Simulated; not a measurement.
## AlN: accuracy against cost in an optics calculation

Numerical settings are varied one series at a time, to find where the response of AlN stops changing and what that costs.

Method: DFT, PBE, plane-wave PAW, default files, scalar-relativistic, independent-particle optical response without local fields.

The database entry behind the starting cell differs from later determinations by our own check (inner coordinate u about 0.002 short), so it need not match the best structure at ambient conditions.

## (1) The structure

It takes space group P6_3mc (No. 186, hexagonal). Conventional cell: a = 3.113 Å, b = 3.113 Å, c = 4.981 Å, α = 90.00°, β = 90.00°, γ = 120.00°. Nearest to Al lie 4 N at 1.89 Å. Nearest to N lie 4 Al at 1.89 Å. Farther neighbours and most contacts between anions are not listed.

## (2) Ground state and bands

First the ground state: is it a metal or has it a gap?

Contents of input.yaml:

```yaml
crystal:
  lattice:
    - [3.113, 0.0, 0.0]
    - [-1.5565, 2.695937082, 0.0]
    - [0.0, 0.0, 4.981]
  atoms:
    - { symbol: Al, position: [0.6666666667, 0.3333333333, 0.5] }
    - { symbol: Al, position: [0.3333333333, 0.6666666667, 0.0] }
    - { symbol: "N", position: [0.6666666667, 0.3333333333, 0.88] }
    - { symbol: "N", position: [0.3333333333, 0.6666666667, 0.38] }
kpoints:
  mp_grid: { grid: [8, 8, 5] }
  band_path:
    path:
      - [[0.0, 0.0, 0.0], [0.5, 0.0, 0.0], [0.33333333, 0.33333333, 0.0], [0.0, 0.0, 0.0], [0.0, 0.0, 0.5], [0.5, 0.0, 0.5], [0.33333333, 0.33333333, 0.5], [0.0, 0.0, 0.5]]
      - [[0.5, 0.0, 0.5], [0.5, 0.0, 0.0]]
      - [[0.33333333, 0.33333333, 0.0], [0.33333333, 0.33333333, 0.5]]
    npoints: 5
scf:
  occupations: { method: fermi_dirac, width: 0.05 }
  n_extra_bands: 8
hamiltonian:
  xc: pbe
  pseudopotentials: { kind: paw }
output:
  forces: true
  stress: true
  populations: true
  write_bands: true
```

Started as:

```sh
$ dft run input.yaml --threads 4 --pin off --max-ram 8192MiB --backend cpu --events-out ev --progress --plain --runs-dir out
```

What it wrote:

```text
[...]
Crystal: 4 atoms, lattice volume = 41.803 Å³
Basis set: ecut = 420 eV, 809 PW (Γ), exchange–correlation on 48×48×72 points (8 copies of the dense FFT grid, shifted against one another)
Bands: 16, of which v1, the nominal top of the filled ones, is band 8 counted from 1 (7 counted from 0)
[...]
Space group: P63mc (ITA 186), of the structure as read, at distance tolerance 3.5e-5 Å
k-points: 30 of 320 (time reversal used)
[...]
preconditioner: auto → none  [insulator: Δε(μ)=4.209 eV  Ē_g=15.377 eV  σ=0.050 eV  W_gap=1.00  n_scr=2 (ndim 8)  ℏωp=23.0 eV  f_vac=0.000  D(μ)=0.00/eV (n_scr^D=0)  ε∞_Penn≈3.2]
[...]
SCF 1 converged in 6 iterations: F = -1848.497550 eV  dr2 = 9.01e-12
[...]
SCF converged after 6 iterations
Free energy (F): -1848.497550 eV
[...]
Fermi energy:    9.245801 eV
[...]
```

It took 0.81 s on 4 threads of Arm Neoverse V2, shared host; peak memory 0.31 GiB.

There is a gap, 4.21 eV on the path, so no carriers' term is needed. The cell is left with a pressure of 3.7 GPa and forces up to 0.13 eV/Å, as it stands unrelaxed at this level.

## (3) Spectrum

With the density converged, the vertical transitions are summed over the zone.

input.yaml, the sections that differ from step 2:

```yaml
kpoints:
  mp_grid: { grid: [8, 8, 5] }
scf:
  occupations: { method: fixed }
output:
  optics:
    e_range: [0, 15]
    de: 0.05
    sigma: 0.15
    nscf_kmesh: { grid: [12, 12, 7] }
    bands: { spectra_wanted_up_to: 15 }
# crystal, hamiltonian: as in step 2
```

What it wrote:

```text
[...]
Crystal: 4 atoms, lattice volume = 41.803 Å³
Basis set: ecut = 420 eV, 809 PW (Γ)
Bands: 12, of which v1, the nominal top of the filled ones, is band 8 counted from 1 (7 counted from 0)
[...]
k-points: 30 of 320 (time reversal used)
[...]
SCF 1 converged in 7 iterations: F = -1848.497750 eV  dr2 = 7.34e-13
[...]
SCF converged after 7 iterations
Free energy (F): -1848.497750 eV
[...]
Fermi energy:    7.119498 eV
[...]
(head of the table of spectra)
# eps_inf(xx yy zz) = 4.590661 4.590661 4.773131
# eps_inf_bands = all
# eps_inf_summed_bands(xx yy zz) = 4.526563 4.526563 4.709118
# eps_inf_completed(xx yy zz) = 4.590661 4.590661 4.773131
# k_sum = mesh_cells
# eps2_relative_error = 0.0008
# eps_inf_relative_error = 0.0044
# f_sum_n_eff(xx yy zz) = 11.587100 11.587100 11.559509 of n_electrons = 16.000000
# f_sum_n_eff_momentum_only(xx yy zz) = 12.581413 12.581413 12.573875
# n_bands = 25
# n_bands_set_by = photon_energy
# valid_up_to_ev = 22.043286
# evaluated_top_ev = 40.650000
# all_electron_strengths = true
# band_completion = completed
# lanczos_steps = 6
# wanted_up_to_ev = 15.000000
# change_inside_cells = 0.0002 (estimated)
```

It took 7.7 s on 4 threads; peak memory 0.59 GiB.

The Im ε has structure finer than the step of the table below, so its rows give means over 0.5 eV, whole bins alone (the curve runs from 0 to 15 eV). Peaks (eV: height): E ∥ x or y 7.95: 9.72, 10.80: 7.15, 11.80: 5.90; E ∥ z 6.75: 10.1, 9.85: 7.30, 10.65: 6.04, 11.80: 7.57.

Table of Im ε by photon energy; means over each step:

```csv
photon energy (eV),E ∥ x or y,E ∥ z
3.5,0,0
4.0,0.00236,0.0347
4.5,0.329,0.531
5.0,0.798,0.894
5.5,1.04,1.14
6.0,2.10,3.33
6.5,4.49,8.60
7.0,6.73,9.30
7.5,8.53,8.98
8.0,9.14,5.20
8.5,6.45,3.65
9.0,5.72,4.05
9.5,4.09,6.34
10.0,4.54,6.37
10.5,5.34,5.41
11.0,5.84,4.21
11.5,4.87,5.01
12.0,5.53,6.34
12.5,5.40,4.85
13.0,4.68,4.24
13.5,3.53,2.99
14.0,2.95,2.47
14.5,2.43,2.31
```

## (4) K-mesh of the sum at mesh points

A plain sum over mesh points converges slowly, because sharp features of the joint density of states are sampled at few places.

input.yaml, as its differences from that of step 3:

```diff
@@ -22,3 +22,4 @@
     sigma: 0.15
-    nscf_kmesh: { grid: [12, 12, 7] }
+    nscf_kmesh: { grid: [5, 5, 3] }
+    kdotp_interpolation: "off"
     bands: { spectra_wanted_up_to: 15 }
```

The other runs of the series differ from it in this setting alone.

```csv
k-mesh of the sum at mesh points,"electronic dielectric constant ε∞, mean over x, y and z (by symmetry where fewer were run)",against the last (%),curve against the last (%),time,memory (GiB)
5×5×3,4.784,+2.86,32.1,1.3 s,0.27
7×7×4,4.666,+0.31,28.8,1.6 s,0.29
9×9×5,4.654,+0.05,16.2,1.9 s,0.3
12×12×7,4.651,+0.00,9.4,2.8 s,0.34
16×16×9,4.651,+0.00,6.3,4.6 s,0.41
22×22×12,4.651,+0.00,0.0,9.6 s,0.64
```

The curve's departure is the area between Im ε of a run and of the last, over the area under the last, as far as both reach. Times are for 4 threads of Arm Neoverse V2, shared host.

The Im ε, E ∥ x or y has structure finer than the step of the table below, so its rows give means over 0.5 eV, whole bins alone (the curve runs from 0 to 15 eV). Peaks (eV: height): 5×5×3 6.20: 11.2, 7.40: 14.4, 8.65: 7.76, 9.95: 7.10, 10.90: 9.81, 11.95: 6.57, 12.45: 8.03; 12×12×7 7.15: 8.84, 8.00: 10.9, 8.60: 8.04, 10.85: 6.92, 11.80: 6.21; 22×22×12 8.05: 9.48, 10.80: 7.02, 11.80: 6.02.

The runs together, line E ∥ x or y. Table of Im ε, E ∥ x or y by photon energy; means over each step:

```csv
photon energy (eV),5×5×3,12×12×7,22×22×12
3.5,0,0,0
4.0,0.171,0.0127,0.00274
4.5,1.66,0.262,0.328
5.0,8.3e-4,0.983,0.781
5.5,0.0167,0.792,1.06
6.0,5.83,2.25,2.07
6.5,2.85,4.52,4.50
7.0,5.84,6.95,6.76
7.5,11.7,8.03,8.53
8.0,9.34,9.37,9.21
8.5,6.19,6.89,6.41
9.0,5.15,5.05,5.57
9.5,2.84,4.31,4.25
10.0,4.86,4.55,4.48
10.5,3.97,5.38,5.38
11.0,6.48,5.77,5.83
11.5,4.02,4.88,4.87
12.0,5.87,5.53,5.48
12.5,6.05,5.43,5.45
13.0,4.54,4.64,4.67
13.5,4.20,3.58,3.52
14.0,3.71,3.00,2.95
14.5,1.38,2.24,2.42
```

From 7×7×4 on, the result stays within 1 % of the last run, at 17 % of its time. The curve still moves by 6 % between the last two runs.

## (5) K-mesh with k·p interpolation

Interpolation inside the mesh's cells should converge on much coarser meshes.

input.yaml, as its differences from that of step 4:

```diff
@@ -22,4 +22,3 @@
     sigma: 0.15
-    nscf_kmesh: { grid: [5, 5, 3] }
-    kdotp_interpolation: "off"
+    nscf_kmesh: { grid: [6, 6, 3] }
     bands: { spectra_wanted_up_to: 15 }
```

The other runs of the series differ from it in this setting alone.

```csv
k-mesh with k·p interpolation,"electronic dielectric constant ε∞, mean over x, y and z (by symmetry where fewer were run)",against the last (%),main peak (eV),curve against the last (%),time,memory (GiB)
6×6×3,4.651,+0.00,7.96,0.1,4 s,0.4
6×6×4,4.651,+0.01,7.96,0.0,5.1 s,0.42
9×9×5,4.651,-0.00,7.96,0.0,11 s,0.48
12×12×7,4.651,+0.01,7.96,0.0,7.7 s,0.59
18×18×10,4.651,+0.00,7.96,0.0,19 s,0.94
```

Times are for 4 threads of Arm Neoverse V2, shared host.

The Im ε, E ∥ x or y has structure finer than the step of the table below, so its rows give means over 0.5 eV, whole bins alone (the curve runs from 0 to 15 eV). Peaks (eV: height): 6×6×3 7.95: 9.72, 10.80: 7.15, 11.80: 5.90; 9×9×5 = 18×18×10 7.95: 9.72, 10.80: 7.14, 11.80: 5.90.

The runs together, line E ∥ x or y. Table of Im ε, E ∥ x or y by photon energy; means over each step:

```csv
photon energy (eV),6×6×3,9×9×5 = 18×18×10
3.5,0,0
4.0,0.00237,0.00235
4.5,0.330,0.329
5.0,0.797,0.798
5.5,1.04,1.04
6.0,2.09,2.09
6.5,4.49,4.49
7.0,6.72,6.72
7.5,8.53,8.53
8.0,9.14,9.15
8.5,6.45,6.45
9.0,5.72,5.72
9.5,4.09,4.09
10.0,4.54,4.53
10.5,5.34,5.34
11.0,5.84,5.84
11.5,4.87,4.87
12.0,5.53,5.53
12.5,5.40,5.40
13.0,4.68,4.68
13.5,3.53,3.53
14.0,2.95,2.95
14.5,2.43,2.43
```

Even the cheapest run, 6×6×3, lies within 1 % of the last. The whole curve is within 5 % from 6×6×3 on.

## (6) Number of bands

Each empty band adds transitions at higher energy and a little to the static response.

input.yaml, as its differences from that of step 5:

```diff
@@ -22,3 +22,3 @@
     sigma: 0.15
-    nscf_kmesh: { grid: [6, 6, 3] }
-    bands: { spectra_wanted_up_to: 15 }
+    nscf_kmesh: { grid: [12, 12, 7] }
+    bands: { spectra_wanted_up_to: 6 }
```

The other runs of the series differ from it in this setting alone.

```csv
number of bands,ε∞ from the summed bands alone,against the last (%),time,memory (GiB)
15 bands,4.352,-6.22,5.9 s,0.47
20 bands,4.544,-2.10,6.6 s,0.54
25 bands,4.587,-1.16,7.7 s,0.59
36 bands,4.625,-0.36,10 s,0.65
55 bands,4.641,+0.00,16 s,0.79
```

Times are for 4 threads of Arm Neoverse V2, shared host.

The runs together, line E ∥ x or y. Table of Im ε, E ∥ x or y, 15 bands = 25 bands = 55 bands by photon energy; read off at these points:

```csv
photon energy (eV),"Im ε, E ∥ x or y, 15 bands = 25 bands = 55 bands"
4.0,4.1e-5
4.2,0.00855
4.4,0.169
4.6,0.487
4.8,0.679
5.0,0.804
5.2,0.906
5.4,0.997
5.6,1.09
5.8,1.22
6.0,2.01
6.2,3.12
6.4,3.96
6.6,5.05
6.8,5.65
7.0,6.70
7.2,7.82
7.4,8.23
7.6,8.89
```

From 36 bands on, the result stays within 1 % of the last run, at 64 % of its time. With the program's estimate for the higher bands added, the runs give 4.651 to 4.652, so the estimate removes most of this error.

## (7) Basis size

The basis has to describe filled and empty states alike.

input.yaml, as its differences from that of step 6:

```diff
@@ -17,2 +17,4 @@
   pseudopotentials: { kind: paw }
+basis:
+  ecutwfc: 230.0
 output:
@@ -23,2 +25,2 @@
     nscf_kmesh: { grid: [12, 12, 7] }
-    bands: { spectra_wanted_up_to: 6 }
+    bands: { spectra_wanted_up_to: 15 }
```

The other runs of the series differ from it in this setting alone.

```csv
basis size,"electronic dielectric constant ε∞, mean over x, y and z (by symmetry where fewer were run)",against the last (%),main peak (eV),curve against the last (%),time,memory (GiB)
230 eV,4.779,+2.74,7.88,5.8,5.6 s,0.54
290 eV,4.662,+0.22,7.96,1.0,6.2 s,0.55
360 eV,4.654,+0.05,7.96,0.1,7.1 s,0.57
420 eV,4.651,+0.00,7.96,0.0,7.7 s,0.59
520 eV,4.651,+0.00,7.96,0.0,9.2 s,0.61
670 eV,4.651,+0.00,7.96,0.0,12 s,0.66
```

Times are for 4 threads of Arm Neoverse V2, shared host.

From 290 eV on, the result stays within 1 % of the last run, at 54 % of its time. The whole curve is within 5 % from 290 eV on.

## (8) K-mesh of the static perturbation run

This series holds local fields and the functional's kernel, unlike the sums above. Perturbation theory needs no empty bands, but the field response converges with the mesh more slowly than the energy.

input.yaml, the sections that differ from step 7:

```yaml
kpoints:
  mp_grid: { grid: [5, 5, 3] }
dielectric:
  field_mesh: kpoints
# crystal, scf, hamiltonian: as in step 7
# basis: removed
# output: removed
```

The other runs of the series differ from it in this setting alone.

```csv
k-mesh of the static perturbation run,"electronic dielectric constant ε∞, mean over x, y and z (by symmetry where fewer were run)",against the last (%),time,memory (GiB)
5×5×3,4.453,-1.33,1.2 s,0.31
6×6×4,4.493,-0.43,2.1 s,0.35
8×8×5,4.509,-0.07,4.1 s,0.42
11×11×6,4.512,+0.00,8.6 s,0.59
```

Times are for 4 threads of Arm Neoverse V2, shared host.

From 6×6×4 on, the result stays within 1 % of the last run, at 25 % of its time.

## (9) What came out

| Item | Value |
| --- | --- |
| k-mesh of the sum at mesh points | 7×7×4 (4.666, 1.6 s) |
| k-mesh with k·p interpolation | 6×6×3 (4.651, 4 s) |
| number of bands | 36 bands (4.625, 10 s) |
| basis size | 290 eV (4.662, 6.2 s) |
| k-mesh of the static perturbation run | 6×6×4 (4.493, 2.1 s) |

**Reading.** Settings that hold the static response within 1 %: number of bands (summed bands alone): 36 bands; k-mesh of the sum at mesh points: 7×7×4; basis size: 290 eV; k-mesh of the static perturbation run: 6×6×4; k-mesh with k·p interpolation: 6×6×3. The static response is most sensitive to the number of bands (summed bands alone), where the cheapest run is off by 6.2 %. For the whole curve within 5 %: k-mesh with k·p interpolation: 6×6×3; basis size: 290 eV. Converging each setting alone doesn't prove that they hold together. Convergence concerns the numerics only. In the base spectrum excitons and phonon-assisted transitions are missing, and so are local fields; PBE gaps are as a rule too small, which pulls the onset down and ε∞ up. In the base run ε includes the program's bounded estimate of what the bands above those summed add.

[Logs are printed without paths, hosts, clocks, repeated set-up lines and the standing remarks that a program may print on its own settings, such as how far it seeks lower states.]

[Hosts, paths, dates, database ids (printed as entryN), source tags and the programs' standing remarks are cut or masked in the printed files.]
